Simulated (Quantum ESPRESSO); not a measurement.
# MnAs: orders under biaxial strain

How does biaxial strain change the magnetic state of MnAs?

Calculated with Quantum ESPRESSO 7.5; PBE; plane waves with GBRV 1.5 PBE potentials, no spin-orbit coupling.

The database entry behind the starting cell differs from later determinations by our own check (0.1 to 0.3 % short, probably kX units), so it need not match the best structure at ambient conditions.

## 1. The structure

It takes space group P6_3/mmc (No. 194, hexagonal). Conventional cell: a = 3.710 Å, b = 3.710 Å, c = 5.691 Å, α = 90.00°, β = 90.00°, γ = 120.00°. Nearest to Mn lie 6 As at 2.57 Å and 2 Mn at 2.85 Å. Nearest to As lie 6 Mn at 2.57 Å. Farther neighbours are not listed.

The cell comes from the Crystallography Open Database.

## 2. Biaxial 0.96, ferro ++

Lengths in the Cartesian xy plane scale by the factor; z is kept. Atoms keep their fractional places. Seeded atoms are those given a starting moment.

pw.in reads:

```
&CONTROL
  calculation = 'scf'
  prefix = 'pwscf'
  outdir = './tmp'
  pseudo_dir = './pseudo'
  disk_io = 'nowf'
  tprnfor = .true.
  tstress = .true.
/
&SYSTEM
  ibrav = 0
  celldm(1) = 8
  nat = 4
  ntyp = 2
  ecutwfc = 40
  ecutrho = 280
  nbnd = 32
  occupations = 'smearing'
  smearing = 'fd'
  degauss = 0.00367493
  nspin = 2
  starting_magnetization(1) = 0.2333
  starting_magnetization(2) = 0
/
&ELECTRONS
  conv_thr = 8d-09
  electron_maxstep = 150
  mixing_beta = 0.3
/
ATOMIC_SPECIES
Mn     54.9380 mn_pbe_v1.5.uspp.F.UPF
As     74.9216 as_pbe_v1.uspp.F.UPF
CELL_PARAMETERS alat
   0.8413060706834    0.0000000000000    0.0000000000000
  -0.4206530353417    0.7285924295608    0.0000000000000
   0.0000000000000    0.0000000000000    1.3443039219057
ATOMIC_POSITIONS crystal
Mn      0.0000000000    0.0000000000    0.0000000000
Mn      0.0000000000    0.0000000000    0.5000000000
As      0.3333333333    0.6666666667    0.2500000000
As      0.6666666667    0.3333333333    0.7500000000
K_POINTS automatic
8 8 8 0 0 0
```

Started as:

```sh
OMP_NUM_THREADS=1 mpirun -n 2 pw.x -nk 2 -in pw.in > pw.out
```

What it wrote:

```text
Program PWSCF v.7.5 starts

     Message from routine setup:
     using ibrav=0 with symmetry is DISCOURAGED, use correct ibrav instead

     K-points division:     npool     =       2
     Subspace diagonalization in iterative solution of the eigenvalue problem:

     bravais-lattice index     =            0
     lattice parameter (alat)  =       8.0000  a.u.
     unit-cell volume          =     421.8967 (a.u.)^3
     number of atoms/cell      =            4
     number of atomic types    =            2
     number of electrons       =        40.00
     number of Kohn-Sham states=           32
     kinetic-energy cutoff     =      40.0000  Ry
     charge density cutoff     =     280.0000  Ry
     scf convergence threshold =      8.0E-09
     mixing beta               =       0.3000
     number of iterations used =            8  plain     mixing
     Exchange-correlation= SLA  PW   PBE  PBE
                           (   1   4   3   4   0   0   0)

     celldm(1)=   8.000000  celldm(2)=   0.000000  celldm(3)=   0.000000
     celldm(4)=   0.000000  celldm(5)=   0.000000  celldm(6)=   0.000000

     crystal axes: (cart. coord. in units of alat)
               a(1) = (   0.841306   0.000000   0.000000 )
               a(2) = (  -0.420653   0.728592   0.000000 )
               a(3) = (   0.000000   0.000000   1.344304 )

     reciprocal axes: (cart. coord. in units 2 pi/alat)
               b(1) = (  1.188628  0.686255 -0.000000 )
               b(2) = (  0.000000  1.372509  0.000000 )
               b(3) = (  0.000000 -0.000000  0.743879 )

     PseudoPot. # 1 for Mn read from file:
     mn_pbe_v1.5.uspp.F.UPF
     Pseudo is Ultrasoft + core correction, Zval = 15.0

     PseudoPot. # 2 for As read from file:
     as_pbe_v1.uspp.F.UPF
     Pseudo is Ultrasoft + core correction, Zval =  5.0

     atomic species   valence    mass     pseudopotential
     Mn               15.00    54.93800     Mn( 1.00)
     As                5.00    74.92160     As( 1.00)

     Starting magnetic structure
     atomic species   magnetization
     Mn              0.233
     As              0.000

     24 Sym. Ops., with inversion, found (12 have fractional translation)

   Cartesian axes

     site n.     atom                  positions (alat units)
         1        Mn     tau(   1) = (   0.0000000   0.0000000   0.0000000  )
         2        Mn     tau(   2) = (   0.0000000   0.0000000   0.6721520  )
         3        As     tau(   3) = (  -0.0000000   0.4857283   0.3360760  )
         4        As     tau(   4) = (   0.4206530   0.2428641   1.0082279  )

     number of k points=    50  Fermi-Dirac smearing, width (Ry)=  0.0037
                       cart. coord. in units 2pi/alat
        k(    1) = (   0.0000000   0.0000000   0.0000000), wk =   0.0019531
        k(    2) = (   0.0000000   0.0000000   0.0929849), wk =   0.0039062
        k(    3) = (   0.0000000   0.0000000   0.1859699), wk =   0.0039062
        k(    4) = (   0.0000000   0.0000000   0.2789548), wk =   0.0039062
        k(    5) = (   0.0000000   0.0000000  -0.3719397), wk =   0.0019531
        [... 45 further k-points ...]

     Dense  grid:    33291 G-vectors     FFT dimensions: (  36,  36,  60)

     Smooth grid:    14425 G-vectors     FFT dimensions: (  27,  27,  48)

     Check: negative core charge=   -0.000025
     Generating pointlists ...
     new r_m :   0.2436 (alat units)  1.9492 (a.u.) for type    1
     new r_m :   0.2436 (alat units)  1.9492 (a.u.) for type    2

     Initial potential from superposition of free atoms

     starting charge      38.9993, renormalised to      40.0000
     Starting wfcs are   34 randomized atomic wfcs

     Self-consistent Calculation

     iteration #  1     ecut=    40.00 Ry     beta= 0.30
     Davidson diagonalization with overlap
     ethr =  1.00E-02,  avg # of iterations =  4.3

     total energy              =    -502.23884090 Ry
     estimated scf accuracy    <       2.66127405 Ry

     total magnetization       =     5.51 Bohr mag/cell
     absolute magnetization    =     5.78 Bohr mag/cell

     iteration #  2     ecut=    40.00 Ry     beta= 0.30
     Davidson diagonalization with overlap
     ethr =  6.65E-03,  avg # of iterations =  2.1

     total energy              =    -502.76292505 Ry
     estimated scf accuracy    <       1.82134953 Ry

     total magnetization       =     4.83 Bohr mag/cell
     absolute magnetization    =     5.53 Bohr mag/cell

     [... further iterations left out ...]

     iteration # 11     ecut=    40.00 Ry     beta= 0.30
     Davidson diagonalization with overlap
     ethr =  1.38E-09,  avg # of iterations =  2.2

     total energy              =    -503.02447372 Ry
     estimated scf accuracy    <       0.00000007 Ry

     total magnetization       =     5.49 Bohr mag/cell
     absolute magnetization    =     6.21 Bohr mag/cell

     iteration # 12     ecut=    40.00 Ry     beta= 0.30
     Davidson diagonalization with overlap
     ethr =  1.75E-10,  avg # of iterations =  4.1

     Magnetic moment per site  (integrated on atomic sphere of radius R)
     atom   1 (R=0.244)  charge= 13.3028  magn=  2.7670
     atom   2 (R=0.244)  charge= 13.3028  magn=  2.7670
     atom   3 (R=0.244)  charge=  2.8682  magn= -0.1105
     atom   4 (R=0.244)  charge=  2.8682  magn= -0.1105

     End of self-consistent calculation

     Number of k-points >= 100: set verbosity='high' to print the bands.

     the Fermi energy is    12.4928 ev

!    total energy              =    -503.02447392 Ry
     estimated scf accuracy    <          1.4E-09 Ry
     smearing contrib. (-TS)   =      -0.00186296 Ry
     internal energy E=F+TS    =    -503.02261096 Ry

     The total energy is F=E-TS. E is the sum of the following terms:
     one-electron contribution =    -260.77864001 Ry
     hartree contribution      =     148.00370966 Ry
     xc contribution           =    -116.59489008 Ry
     ewald contribution        =    -273.65279053 Ry

     total magnetization       =     5.49 Bohr mag/cell
     absolute magnetization    =     6.21 Bohr mag/cell

     convergence has been achieved in  12 iterations

     Forces acting on atoms (cartesian axes, Ry/au):

     atom    1 type  1   force =     0.00000000   -0.00000000   -0.00000000
     atom    2 type  1   force =     0.00000000    0.00000000    0.00000000
     atom    3 type  2   force =     0.00000000   -0.00000000   -0.00000000
     atom    4 type  2   force =     0.00000000    0.00000000    0.00000000

     Total force =     0.000000     Total SCF correction =     0.000000

     Computing stress (Cartesian axis) and pressure

          total   stress  (Ry/bohr**3)                   (kbar)     P=       14.59
   0.00019575  -0.00000000   0.00000000           28.80       -0.00        0.00
  -0.00000000   0.00019575   0.00000000           -0.00       28.80        0.00
   0.00000000   0.00000000  -0.00009391            0.00        0.00      -13.81

=------------------------------------------------------------------------------=
   JOB DONE.
=------------------------------------------------------------------------------=
```

The job ended after 61 s (2 MPI ranks of Intel Xeon Platinum 8375C at 2.90GHz (Ice Lake), shared host; peak memory 0.34 GiB; 2 min of CPU time).

Spin moment in the atom's sphere by atom:

| atom | spin moment in the atom's sphere (μB) |
| --- | --- |
| Mn1 | 2.77 |
| Mn2 | 2.77 |
| As3 | -0.11 |
| As4 | -0.11 |

This step gave:

* smearing term TS: 0.02535 eV
* pressure: 1.459 GPa
* magnetization: 5.488 μB
* absolute magnetization: 6.206 μB
* final state: ferromagnetic

## 3. Biaxial 0.96, antiferro +-

pw.in: that of step 2 with these lines changed.

```diff
@@ -13,6 +13,6 @@
   nat = 4
-  ntyp = 2
+  ntyp = 3
   ecutwfc = 40
   ecutrho = 280
-  nbnd = 32
+  nbnd = 28
   occupations = 'smearing'
@@ -22,3 +22,4 @@
   starting_magnetization(1) = 0.2333
-  starting_magnetization(2) = 0
+  starting_magnetization(2) = -0.2333
+  starting_magnetization(3) = 0
 /
@@ -30,3 +31,4 @@
 ATOMIC_SPECIES
-Mn     54.9380 mn_pbe_v1.5.uspp.F.UPF
+Mn1    54.9380 mn_pbe_v1.5.uspp.F.UPF
+Mn2    54.9380 mn_pbe_v1.5.uspp.F.UPF
 As     74.9216 as_pbe_v1.uspp.F.UPF
@@ -37,4 +39,4 @@
 ATOMIC_POSITIONS crystal
-Mn      0.0000000000    0.0000000000    0.0000000000
-Mn      0.0000000000    0.0000000000    0.5000000000
+Mn1     0.0000000000    0.0000000000    0.0000000000
+Mn2     0.0000000000    0.0000000000    0.5000000000
 As      0.3333333333    0.6666666667    0.2500000000
```

What it wrote:

```text
     [... lines left out ...]
Program PWSCF v.7.5 starts
     [... lines left out ...]
     number of atoms/cell      =            4
     [... lines left out ...]
     number of electrons       =        40.00
     number of Kohn-Sham states=           28
     kinetic-energy cutoff     =      40.0000  Ry
     charge density cutoff     =     280.0000  Ry
     scf convergence threshold =      8.0E-09
     [... lines left out ...]
     12 Sym. Ops., with inversion, found
     [... lines left out ...]
     number of k points=    65  Fermi-Dirac smearing, width (Ry)=  0.0037
     [... lines left out ...]
     iteration # 15     ecut=    40.00 Ry     beta= 0.30
     [... lines left out ...]
     Magnetic moment per site  (integrated on atomic sphere of radius R)
     atom   1 (R=0.244)  charge= 13.3055  magn=  2.6521
     atom   2 (R=0.244)  charge= 13.3056  magn= -2.6521
     atom   3 (R=0.244)  charge=  2.8633  magn= -0.0000
     atom   4 (R=0.244)  charge=  2.8633  magn= -0.0000
     [... lines left out ...]
     the Fermi energy is    12.3152 ev
!    total energy              =    -503.02211029 Ry
     estimated scf accuracy    <          2.6E-09 Ry
     smearing contrib. (-TS)   =      -0.00190640 Ry
     [... lines left out ...]
     total magnetization       =     0.00 Bohr mag/cell
     absolute magnetization    =     5.84 Bohr mag/cell
     convergence has been achieved in  15 iterations
     [... lines left out ...]
     Total force =     0.000001     Total SCF correction =     0.000042
     [... lines left out ...]
          total   stress  (Ry/bohr**3)                   (kbar)     P=       -0.53
     [... lines left out ...]
```

Run time: 91 s. Hardware: 2 MPI ranks; peak memory 0.33 GiB; 3 min of CPU time.

Spin moment in the atom's sphere by atom:

| atom | spin moment in the atom's sphere (μB) |
| --- | --- |
| Mn1 | 2.65 |
| Mn2 | -2.65 |
| As3 | 0.00 |
| As4 | 0.00 |

Numbers from this step:

* smearing term TS: 0.02594 eV
* pressure: -0.0533 GPa
* magnetization: 0 μB
* absolute magnetization: 5.843 μB
* final state: antiferromagnetic

## 4. Biaxial 0.96, no spin polarisation

pw.in: that of step 3 with these lines changed.

```diff
@@ -13,3 +13,3 @@
   nat = 4
-  ntyp = 3
+  ntyp = 2
   ecutwfc = 40
@@ -20,6 +20,2 @@
   degauss = 0.00367493
-  nspin = 2
-  starting_magnetization(1) = 0.2333
-  starting_magnetization(2) = -0.2333
-  starting_magnetization(3) = 0
 /
@@ -31,4 +27,3 @@
 ATOMIC_SPECIES
-Mn1    54.9380 mn_pbe_v1.5.uspp.F.UPF
-Mn2    54.9380 mn_pbe_v1.5.uspp.F.UPF
+Mn     54.9380 mn_pbe_v1.5.uspp.F.UPF
 As     74.9216 as_pbe_v1.uspp.F.UPF
@@ -39,4 +34,4 @@
 ATOMIC_POSITIONS crystal
-Mn1     0.0000000000    0.0000000000    0.0000000000
-Mn2     0.0000000000    0.0000000000    0.5000000000
+Mn      0.0000000000    0.0000000000    0.0000000000
+Mn      0.0000000000    0.0000000000    0.5000000000
 As      0.3333333333    0.6666666667    0.2500000000
```

What it wrote:

```text
     [... lines left out ...]
Program PWSCF v.7.5 starts
     [... lines left out ...]
     number of atoms/cell      =            4
     [... lines left out ...]
     number of electrons       =        40.00
     number of Kohn-Sham states=           28
     kinetic-energy cutoff     =      40.0000  Ry
     charge density cutoff     =     280.0000  Ry
     scf convergence threshold =      8.0E-09
     [... lines left out ...]
     24 Sym. Ops., with inversion, found (12 have fractional translation)
     [... lines left out ...]
     number of k points=    50  Fermi-Dirac smearing, width (Ry)=  0.0037
     [... lines left out ...]
     iteration # 12     ecut=    40.00 Ry     beta= 0.30
     [... lines left out ...]
     the Fermi energy is    12.0758 ev
!    total energy              =    -502.94275661 Ry
     estimated scf accuracy    <          6.0E-10 Ry
     smearing contrib. (-TS)   =      -0.00550889 Ry
     [... lines left out ...]
     convergence has been achieved in  12 iterations
     [... lines left out ...]
     Total force =     0.000000     Total SCF correction =     0.000000
     [... lines left out ...]
          total   stress  (Ry/bohr**3)                   (kbar)     P=     -126.54
     [... lines left out ...]
```

The job ended after 33 s (2 MPI ranks; peak memory 0.27 GiB).

Numbers from this step:

* smearing term TS: 0.07495 eV
* pressure: -12.65 GPa
* final state: non-magnetic (no spin polarisation)

## 5. Biaxial 1.04, ferro ++

pw.in: that of step 4 with these lines changed.

```diff
@@ -16,3 +16,3 @@
   ecutrho = 280
-  nbnd = 28
+  nbnd = 32
   occupations = 'smearing'
@@ -20,2 +20,5 @@
   degauss = 0.00367493
+  nspin = 2
+  starting_magnetization(1) = 0.2333
+  starting_magnetization(2) = 0
 /
@@ -30,4 +33,4 @@
 CELL_PARAMETERS alat
-   0.8413060706834    0.0000000000000    0.0000000000000
-  -0.4206530353417    0.7285924295608    0.0000000000000
+   0.9114149099070    0.0000000000000    0.0000000000000
+  -0.4557074549535    0.7893084653575    0.0000000000000
    0.0000000000000    0.0000000000000    1.3443039219057
```

What it wrote:

```text
     [... lines left out ...]
Program PWSCF v.7.5 starts
     [... lines left out ...]
     number of atoms/cell      =            4
     [... lines left out ...]
     number of electrons       =        40.00
     number of Kohn-Sham states=           32
     kinetic-energy cutoff     =      40.0000  Ry
     charge density cutoff     =     280.0000  Ry
     scf convergence threshold =      8.0E-09
     [... lines left out ...]
     24 Sym. Ops., with inversion, found (12 have fractional translation)
     [... lines left out ...]
     number of k points=    50  Fermi-Dirac smearing, width (Ry)=  0.0037
     [... lines left out ...]
     iteration # 13     ecut=    40.00 Ry     beta= 0.30
     [... lines left out ...]
     Magnetic moment per site  (integrated on atomic sphere of radius R)
     atom   1 (R=0.258)  charge= 13.4105  magn=  3.4459
     atom   2 (R=0.258)  charge= 13.4105  magn=  3.4459
     atom   3 (R=0.258)  charge=  3.1196  magn= -0.1539
     atom   4 (R=0.258)  charge=  3.1196  magn= -0.1539
     [... lines left out ...]
     the Fermi energy is    10.0810 ev
!    total energy              =    -503.01395204 Ry
     estimated scf accuracy    <          5.0E-09 Ry
     smearing contrib. (-TS)   =      -0.00146251 Ry
     [... lines left out ...]
     total magnetization       =     6.80 Bohr mag/cell
     absolute magnetization    =     7.68 Bohr mag/cell
     convergence has been achieved in  13 iterations
     [... lines left out ...]
     Total force =     0.000000     Total SCF correction =     0.000000
     [... lines left out ...]
          total   stress  (Ry/bohr**3)                   (kbar)     P=      -69.40
     [... lines left out ...]
```

Wall time 83 s (2 MPI ranks); peak memory 0.38 GiB; 2.7 min of CPU time.

Numbers from this step:

```yaml
smearing_term_ts: 0.01990 eV
pressure: -6.940 GPa
magnetization: 6.801 μB
absolute_magnetization: 7.684 μB
final_state: ferromagnetic
largest_moment: 3.446 μB
```

## 6. Trends

The runs not shown differ from these in the moved quantity alone.

States, by row:

| biaxial | ferro ++ | antiferro +- | no spin polarisation |
| --- | --- | --- | --- |
| 0.96 | ferromagnetic | antiferromagnetic | non-magnetic |
| 0.98 | ferromagnetic | antiferromagnetic | non-magnetic |
| 1 | ferromagnetic | antiferromagnetic | non-magnetic |
| 1.02 | ferromagnetic | antiferromagnetic | non-magnetic |
| 1.04 | ferromagnetic | antiferromagnetic | non-magnetic |

Table of largest site moment by biaxial:

| biaxial (factor) | ferro ++ (μB) | antiferro +- (μB) |
| --- | --- | --- |
| 0.9600 | 2.77 | 2.65 |
| 0.9800 | 2.98 | 2.84 |
| 1.0000 | 3.17 | 3.03 |
| 1.0200 | 3.32 | 3.19 |
| 1.0400 | 3.45 | 3.33 |

The energy less that of the parallel start by biaxial; values in meV a seeded atom:

| biaxial (factor) | antiferro +- | no spin polarisation |
| --- | --- | --- |
| 0.9600 | 16.1 | 556 |
| 0.9800 | 45.6 | 686 |
| 1.0000 | 73.4 | 819 |
| 1.0200 | 98.4 | 953 |
| 1.0400 | 118 | 1081 |

Table of energy over the lowest by biaxial; values in meV an atom:

| biaxial (factor) | ferro ++ | antiferro +- | no spin polarisation |
| --- | --- | --- | --- |
| 0.9600 | 7.37 | 15.4 | 285 |
| 0.9800 | 0 | 22.8 | 343 |
| 1.0000 | 3.87 | 40.6 | 413 |
| 1.0200 | 17.8 | 67.0 | 494 |
| 1.0400 | 43.2 | 102 | 583 |

## 7. Results

```json
{
  "moment, parallel start": "2.77 to 3.45 μB",
  "states met from these starts": "antiferromagnetic and ferromagnetic"
}
```

What this shows: The moment of the parallel start goes from 2.77 μB at 0.96 to 3.45 μB at 1.04. The net moment of the cell goes from 5.49 to 6.80 μB. The radius of the spheres follows the nearest distance, so part of the change of the site moments is the spheres'. The largest moment of the start antiferro +- lies between 2.65 and 3.33 μB. The start antiferro +- lies over the parallel one at every finished point, by 16.1 to 118 meV a seeded atom.

[Logs and program files are shortened in this print: banners, set-up blocks, solver, clock and traceback lines can be left out without a mark of their own.]

[Logs are printed without paths, hosts, clocks, repeated set-up lines and the standing remarks that a program may print on its own settings, such as how far it seeks lower states.]

[Hosts, paths, dates, database ids (printed as entryN), source tags and the programs' standing remarks are cut or masked in the printed files.]

[Where a cell is said to come from a database of computed structures, the database is the Materials Project.]
